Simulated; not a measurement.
# hypothetical GdCd2Si2: parallel and opposed starts, part 2 of 2

Does hypothetical GdCd2Si2 prefer parallel or opposed moments?

Plane-wave spin-polarised DFT; first run at PBEsol with U = 7.8 eV on Gd f; each input names its own settings.

So far: The starting structure; A first, coarse relaxation; Relaxation. The relaxed cell has a = 4.130, c = 11.838 Å (conventional setting).

### Step 4. Run 1 (ferro +)

Level of this step: PBEsol with U = 7.8 eV on Gd f; plane-wave spin-polarised DFT, collinear, default PAW files, self-consistent single point.

The first start has every moment pointing the same way.

input.yaml

```yaml
crystal:
  lattice:
    - [-2.06521963, 2.06521963, 5.91883261]
    - [2.06521963, -2.06521963, 5.91883261]
    - [2.06521963, 2.06521963, -5.91883261]
  atoms:
    - { symbol: Gd, position: [0.0, 0.0, 0.0], spin: 7.0 }
    - { symbol: Cd, position: [0.25, 0.75, 0.5] }
    - { symbol: Cd, position: [0.75, 0.25, 0.5] }
    - { symbol: Si, position: [0.59796698, 0.59796698, 0.0] }
    - { symbol: Si, position: [0.40203302, 0.40203302, 0.0] }
magnetization:
  spin_polarized: true
kpoints:
  mp_grid: { grid: [12, 12, 12] }
hamiltonian:
  xc: pbesol
  hubbard: { sites: [{ species: Gd, l: f, u_eff: 7.8 }] }
scf:
  occupations: { method: fermi_dirac, width: 0.15 }
  lower_state_search: "off"
checkpoint:
  write: ground.run
  compress: false
  write_wavefunctions: false
  write_every: 100000
```

Command:

```sh
dft run input.yaml --threads 2 --pin off --max-ram 5120MiB --backend cpu --events-out ev --progress --plain --runs-dir out
```

Numbers of over 12 decimals in the logs are rounded to 6 here.

The program printed:

```text
[...]
Crystal: 5 atoms, lattice volume = 100.978 Å³
Basis set: ecut = 420 eV, 1951 PW (Γ), FFT grids on a1+a3, a2+a3, a3
Bands: 44, of which v1, the nominal top of the filled ones, is band 33 counted from 1 (32 counted from 0)
Symmetry: 16 space group operations
[...]
k-points: 163 of 1728
[...]
Starting moments: Σ|m| = 7 μB on 1 of 5 sites
[...]
SCF iter   1: F=—  HF=-26841.797225 eV  |F-HF|=—  |Δ(HF+E_count)|=         —  Δρ=1.73e-1 (↑1.47e-1 ↓1.73e-1)  dr2=2.05e1  dr2_m=2.21e1  M=7.629 μB ∫|m|=7.862 μB  β_m=1.00  ethr=3.10e-3  ⟨swp⟩=5.9  Hψ=52488  notcnv=0
[...]
SCF iter  14: F=-26840.235109 eV  HF=-26840.235109 eV  |F-HF|=2.07e-8  |Δ(HF+E_count)|=   3.84e-8  Δρ=2.43e-6 (↑2.41e-6 ↓2.43e-6)  dr2=2.57e-8  dr2_m=7.00e-11  M=7.127 μB ∫|m|=7.306 μB  ethr=1.52e-10  ⟨swp⟩=4.9  Hψ=45343  notcnv=0
SCF 1, on 44 bands, converged in 14 iterations: F = -26840.235109 eV; the run's SCF on all bands comes behind
[...]
The result of the SCF on 44 bands, without forces or a stress, told ahead of the SCF on all bands, whose result is the run's:
SCF converged after 14 iterations
Magnetization: 7.1271 μB (36.5635 up, 29.4365 down)
Absolute magnetization: 7.3078 μB (∫|ρ↑−ρ↓|, with the PAW one-centre terms)
[...]
Per-site moments (μB) at R_I (Å): [(7.103244, 1.296272), (-0.00833423, 1.129987), (-0.00833423, 1.129987), (-0.016454, 0.956753), (-0.016454, 0.956753)]
Free energy (F): -26840.235109 eV
[...]
Internal energy: -26840.109275 eV  (E = F + TS)
E sigma→0 (E₀):  -26840.172192 eV
Entropy (-TS):   -0.125834 eV (-25.167 meV/atom)
Fermi energy:    13.507679 eV
[...]
--- Band table (eV; the first three rows and the last of 326) ---
  k-point 0 ↑: bands = [... 29 lower, 5.2526, 6.8190, 6.9931, 11.6468, 11.6468, 12.1795, 12.9464, 12.9464, ... 7 higher]
  k-point 1 ↑: bands = [... 29 lower, 5.1541, 6.9043, 7.0636, 11.2495, 11.5851, 11.7043, 12.1635, 13.5901, ... 7 higher]
  k-point 2 ↑: bands = [... 29 lower, 4.9100, 7.1020, 7.2300, 10.5352, 11.1335, 11.1486, 11.3621, 14.6202, ... 7 higher]
  k-point 162 ↓: bands = [... 29 lower, 14.0511, 14.0511, 14.7572, 15.8337, 15.9321, 15.9321, 16.3986, 16.9393, ... 7 higher]
Bands: 45, of which v1, the nominal top of the filled ones, is band 33 counted from 1 (32 counted from 0)
[...]
SCF iter   2: F=-26840.235109 eV  HF=-26840.235109 eV  |F-HF|=8.81e-9  |Δ(HF+E_count)|=   1.40e-8  Δρ=1.43e-6 (↑1.40e-6 ↓1.43e-6)  dr2=1.36e-8  dr2_m=7.17e-11  M=7.127 μB ∫|m|=7.306 μB  ethr=3.62e-11  ⟨swp⟩=6.5  Hψ=50438  notcnv=0
SCF 2 converged in 2 iterations: F = -26840.235109 eV  dr2 = 1.36e-8
SCF converged after 16 iterations (14 of them on 44 bands)
Magnetization: 7.1271 μB (36.5635 up, 29.4365 down)
Absolute magnetization: 7.3078 μB (∫|ρ↑−ρ↓|, with the PAW one-centre terms)
[...]
Per-site moments (μB) at R_I (Å): [(7.103243, 1.296272), (-0.00833425, 1.129987), (-0.00833425, 1.129987), (-0.016454, 0.956753), (-0.016454, 0.956753)]
Free energy (F): -26840.235109 eV
[...]
Internal energy: -26840.109275 eV  (E = F + TS)
E sigma→0 (E₀):  -26840.172192 eV
Entropy (-TS):   -0.125834 eV (-25.167 meV/atom)
Fermi energy:    13.507684 eV
[...]
--- Band table (eV; the first three rows and the last of 326) ---
  k-point 0 ↑: bands = [... 29 lower, 5.2526, 6.8190, 6.9931, 11.6468, 11.6468, 12.1795, 12.9464, 12.9464, ... 8 higher]
  k-point 1 ↑: bands = [... 29 lower, 5.1541, 6.9043, 7.0636, 11.2495, 11.5851, 11.7043, 12.1635, 13.5901, ... 8 higher]
  k-point 2 ↑: bands = [... 29 lower, 4.9100, 7.1020, 7.2300, 10.5352, 11.1335, 11.1486, 11.3620, 14.6202, ... 8 higher]
  k-point 162 ↓: bands = [... 29 lower, 14.0512, 14.0512, 14.7572, 15.8337, 15.9322, 15.9322, 16.3986, 16.9393, ... 8 higher]
Occupation matrices written to <dir>
```

The job ended after 74 s (2 threads of Arm Neoverse V2, shared host; peak memory 1.3 GiB).

The column dr2 measures how far the density is from self-consistency, as an energy; F and HF (Harris–Foulkes) agree once it is small.

Site moment by atom:

```tsv
atom	site moment (μB)
Gd1	7.10
Cd2	-0.01
Cd3	-0.01
Si4	-0.02
Si5	-0.02
```

The run ends ferromagnetic, with moments up to 7.10 μB.

### Step 5. Run 2 (antiferro q=(0,0,1/2) +−)

Wavevectors q are in fractions of the reciprocal vectors of the first cell as typed.

Now an order with opposed moments, at the same cutoff and smearing.

The cell is doubled to 10 atoms to hold this order.

input.yaml, the sections that differ from step 4:

```yaml
crystal:
  lattice:
    - [-2.06521963, 2.06521963, 5.91883261]
    - [2.06521963, -2.06521963, 5.91883261]
    - [4.13043926, 4.13043926, -11.83766522]
  atoms:
    - { symbol: Gd, position: [0.0, 0.0, 0.0], spin: 7.0 }
    - { symbol: Gd, position: [0.0, 0.0, 0.5], spin: -7.0 }
    - { symbol: Cd, position: [0.25, 0.75, 0.25] }
    - { symbol: Cd, position: [0.25, 0.75, 0.75] }
    - { symbol: Cd, position: [0.75, 0.25, 0.25] }
    - { symbol: Cd, position: [0.75, 0.25, 0.75] }
    - { symbol: Si, position: [0.59796698, 0.59796698, 0.0] }
    - { symbol: Si, position: [0.59796698, 0.59796698, 0.5] }
    - { symbol: Si, position: [0.40203302, 0.40203302, 0.0] }
    - { symbol: Si, position: [0.40203302, 0.40203302, 0.5] }
kpoints:
  mp_grid: { grid: [12, 12, 6] }
# magnetization, hamiltonian, scf, checkpoint: as in step 4
```

The program printed:

```text
[...]
Crystal: 10 atoms, lattice volume = 201.957 Å³
Basis set: ecut = 420 eV, 3925 PW (Γ), FFT grids on a1+a2+a3, a2, −a1+a2
Bands: 88, of which v1, the nominal top of the filled ones, is band 66 counted from 1 (65 counted from 0)
Symmetry: 8 space group operations
[...]
k-points: 154 of 864
[...]
Starting moments: Σ|m| = 14 μB on 2 of 10 sites
Starting magnetic order: antiferromagnet; a translation exchanges its spin sublattices: spin-degenerate at every k-point
[...]
SCF iter   1: F=—  HF=-53683.757085 eV  |F-HF|=—  |Δ(HF+E_count)|=         —  Δρ=1.61e-1 (↑1.61e-1 ↓1.61e-1)  dr2=4.11e1  dr2_m=4.41e1  M=0.000 μB ∫|m|=15.660 μB  β_m=1.00  ethr=3.10e-3  ⟨swp⟩=5.8  Hψ=50440  notcnv=0
[...]
SCF iter  15: F=-53680.480271 eV  HF=-53680.480271 eV  |F-HF|=1.32e-8  |Δ(HF+E_count)|=   2.07e-8  Δρ=1.46e-6 (↑1.46e-6 ↓1.46e-6)  dr2=1.78e-8  dr2_m=2.86e-11  M=0.000 μB ∫|m|=14.618 μB  ethr=7.58e-11  ⟨swp⟩=6.6  Hψ=45591  notcnv=0
SCF 1, on 88 bands, converged in 15 iterations: F = -53680.480271 eV; the run's SCF on all bands comes behind
[...]
SCF converged after 15 iterations
Magnetization: 0.0000 μB (66.0000 up, 66.0000 down)
Absolute magnetization: 14.6220 μB (∫|ρ↑−ρ↓|, with the PAW one-centre terms)
[...]
Per-site moments (μB) at R_I (Å): [(7.120009, 1.296272), (-7.120009, 1.296272), (4.827861617150767e-17, 1.129987), (-1.6292732682952163e-16, 1.129987), (2.000978466380277e-16, 1.129987), (2.1441971214795553e-17, 1.129987), (-0.000711611, 0.956753), (0.000711611, 0.956753), (-0.000711611, 0.956753), (0.000711611, 0.956753)]
Free energy (F): -53680.480271 eV
[...]
Internal energy: -53680.229713 eV  (E = F + TS)
E sigma→0 (E₀):  -53680.354992 eV
Entropy (-TS):   -0.250558 eV (-25.056 meV/atom)
Fermi energy:    13.502974 eV
[...]
--- Band table (eV; the first three rows and the last of 308) ---
  k-point 0 ↑: bands = [... 62 lower, 11.7086, 12.3784, 12.9240, 12.9274, 13.3905, 14.2019, 14.2111, 15.1552, ... 18 higher]
  k-point 1 ↑: bands = [... 62 lower, 11.6348, 11.8283, 12.1959, 13.6509, 13.7340, 13.8816, 14.3716, 15.3015, ... 18 higher]
  k-point 2 ↑: bands = [... 62 lower, 11.2277, 11.2367, 11.3929, 14.3275, 14.5706, 14.6026, 14.7105, 15.1851, ... 18 higher]
  k-point 153 ↓: bands = [... 62 lower, 11.8660, 11.8935, 11.9067, 12.9860, 13.3719, 13.5928, 13.8722, 14.1022, ... 18 higher]
Bands: 90, of which v1, the nominal top of the filled ones, is band 66 counted from 1 (65 counted from 0)
[...]
SCF iter   3: F=-53680.480271 eV  HF=-53680.480271 eV  |F-HF|=1.42e-9  |Δ(HF+E_count)|=   1.28e-9  Δρ=3.62e-7 (↑3.62e-7 ↓3.62e-7)  dr2=2.64e-9  dr2_m=1.20e-11  M=0.000 μB ∫|m|=14.618 μB  ethr=7.26e-12  ⟨swp⟩=1.0  Hψ=36475  notcnv=0
SCF 2 converged in 3 iterations: F = -53680.480271 eV  dr2 = 2.64e-9
SCF converged after 18 iterations (15 of them on 88 bands)
Magnetization: 0.0000 μB (66.0000 up, 66.0000 down)
Absolute magnetization: 14.6220 μB (∫|ρ↑−ρ↓|, with the PAW one-centre terms)
[...]
Per-site moments (μB) at R_I (Å): [(7.120009, 1.296272), (-7.120009, 1.296272), (-4.824438854411429e-16, 1.129987), (3.1120544424299706e-16, 1.129987), (5.092896981439816e-16, 1.129987), (-4.332316975138763e-16, 1.129987), (-0.000711605, 0.956753), (0.000711605, 0.956753), (-0.000711605, 0.956753), (0.000711605, 0.956753)]
Free energy (F): -53680.480271 eV
[...]
Internal energy: -53680.229714 eV  (E = F + TS)
E sigma→0 (E₀):  -53680.354993 eV
Entropy (-TS):   -0.250557 eV (-25.056 meV/atom)
Fermi energy:    13.502981 eV
[...]
--- Band table (eV; the first three rows and the last of 308) ---
  k-point 0 ↑: bands = [... 62 lower, 11.7086, 12.3784, 12.9240, 12.9274, 13.3905, 14.2019, 14.2111, 15.1552, ... 20 higher]
  k-point 1 ↑: bands = [... 62 lower, 11.6348, 11.8284, 12.1959, 13.6509, 13.7340, 13.8816, 14.3716, 15.3015, ... 20 higher]
  k-point 2 ↑: bands = [... 62 lower, 11.2278, 11.2367, 11.3929, 14.3275, 14.5706, 14.6026, 14.7105, 15.1851, ... 20 higher]
  k-point 153 ↓: bands = [... 62 lower, 11.8660, 11.8935, 11.9067, 12.9860, 13.3719, 13.5928, 13.8722, 14.1022, ... 20 higher]
Occupation matrices written to <dir>
```

The job ended after 3 min (2 threads; peak memory 3.7 GiB).

Site moment by atom:

```tsv
atom	site moment (μB)
Gd1	7.12
Gd2	-7.12
Cd3	0.00
Cd4	0.00
Cd5	0.00
Cd6	0.00
Si7	0.00
Si8	0.00
Si9	0.00
Si10	0.00
```

The run ends antiferromagnetic, with moments up to 7.12 μB, 1.01 meV an atom below the first run in free energy.

### Step 6. Run 3 (antiferro q=(0,1/2,0) +−)

The cell is doubled to 10 atoms to hold this order.

This run holds the same structure in another cell (b 6.600 → 13.200 Å, c 13.200 → 6.600 Å).

input.yaml, the sections that differ from step 5:

```yaml
crystal:
  lattice:
    - [-2.06521963, 2.06521963, 5.91883261]
    - [4.13043926, -4.13043926, 11.83766522]
    - [2.06521963, 2.06521963, -5.91883261]
  atoms:
    - { symbol: Gd, position: [0.0, 0.0, 0.0], spin: 7.0 }
    - { symbol: Gd, position: [0.0, 0.5, 0.0], spin: -7.0 }
    - { symbol: Cd, position: [0.25, 0.375, 0.5] }
    - { symbol: Cd, position: [0.25, 0.875, 0.5] }
    - { symbol: Cd, position: [0.75, 0.125, 0.5] }
    - { symbol: Cd, position: [0.75, 0.625, 0.5] }
    - { symbol: Si, position: [0.59796698, 0.29898349, 0.0] }
    - { symbol: Si, position: [0.59796698, 0.79898349, 0.0] }
    - { symbol: Si, position: [0.40203302, 0.20101651, 0.0] }
    - { symbol: Si, position: [0.40203302, 0.70101651, 0.0] }
kpoints:
  mp_grid: { grid: [12, 6, 12] }
# magnetization, hamiltonian, scf, checkpoint: as in step 5
```

The program printed:

```text
[...]
spin=Collinear: Kerker preconditioning applied to the charge; magnetization (m = ρ↑ − ρ↓) channel mixes plain (no charge-response kernel on spin).
SCF iter   2: F=—  HF=-53680.487874 eV  |F-HF|=—  |Δ(HF+E_count)|=   1.29e-4  Δρ=2.45e-6 (↑2.45e-6 ↓2.45e-6)  dr2=5.97e-8  dr2_m=1.97e-9  M=0.000 μB ∫|m|=14.700 μB  β_m=0.58  ethr=7.44e-11  ⟨swp⟩=9.6  Hψ=91926  notcnv=0
[key lines of the parts left out:]
SCF converged after 14 iterations
Magnetization: 0.0000 μB (66.0000 up, 66.0000 down)
Free energy (F): -53680.487874 eV
Fermi energy:    13.503396 eV
```

The job ended after 4.4 min (2 threads; peak memory 4.7 GiB).

The run was cut off at the time limit after its SCF loop had closed; no result of it is taken.

### Step 7. Ranking

Lowest of the starts tried; no proof of the ground state. Ranking, by row:

```tsv
typed order	final state	order kept	energy over the lowest (meV an atom)	energy (meV a magnetic atom)	largest moment (μB)	net moment (μB a cell)	atoms
antiferro q=(0,0,1/2) +-	antiferromagnetic	yes	0	0	7.12	0	10
ferro +	ferromagnetic	yes	1.005	5.027	7.103	7.127	5
```

### Step 8. Summary of results

| Property | Result |
| --- | --- |
| lowest of the finished runs | antiferromagnetic (typed antiferro q=(0,0,1/2) +−) |
| largest site moment in that state | 7.12 μB |
| net moment a cell in that state | 0 μB |
| next state | ferromagnetic, 5.03 meV a magnetic atom higher |

In words: Of the runs that finished, the antiferromagnetic state from the start «antiferro q=(0,0,1/2) +−» lies lowest, with moments up to 7.12 μB, 5.0 meV a magnetic atom below the next, a ferromagnetic state. The ranking misses a lower state: the start «antiferro q=(0,1/2,0) +−» had converged 0.76 meV an atom below the lowest ranked state before its run was cut in a later stage. When it was cut no result file was written. The moments on Gd change by no more than 1 % between the orders, so they keep their size. Not in the ranking, since the run did not finish: «antiferro q=(0,1/2,0) +−». When it was cut, «antiferro q=(0,1/2,0) +−» had a Harris–Foulkes energy 0.76 meV an atom below the lowest ranked state, so the ranking may miss the ground state. Over both relaxations the volume changed by -3.2 %. The shortest Gd–Gd distance went from 4.39 to 4.13 Å.

Caveats: Only free energies at a smearing of 0.15 eV are compared; with states at the Fermi level the differences shift at zero width. Only the starts of this study were tried; further patterns, canted and longer-period orders are not in the ranking. This is not the lowest state: the start «antiferro q=(0,1/2,0) +−» had converged 0.76 meV an atom lower before its run was cut in a later stage, so the results are those of an excited state. The program's own search for lower states was off in the run that this rests on. The 4f shell is half filled, so it carries no orbital moment to first order.

[Logs and program files are shortened in this print: banners, set-up blocks, solver, clock and traceback lines can be left out without a mark of their own.]

[Logs are printed without paths, hosts, clocks, repeated set-up lines and the standing remarks that a program may print on its own settings, such as how far it seeks lower states.]

[Hosts, paths, dates, database ids (printed as entryN), source tags and the programs' standing remarks are cut or masked in the printed files.]

[Where a cell is said to come from a database of computed structures, the database is the Materials Project.]
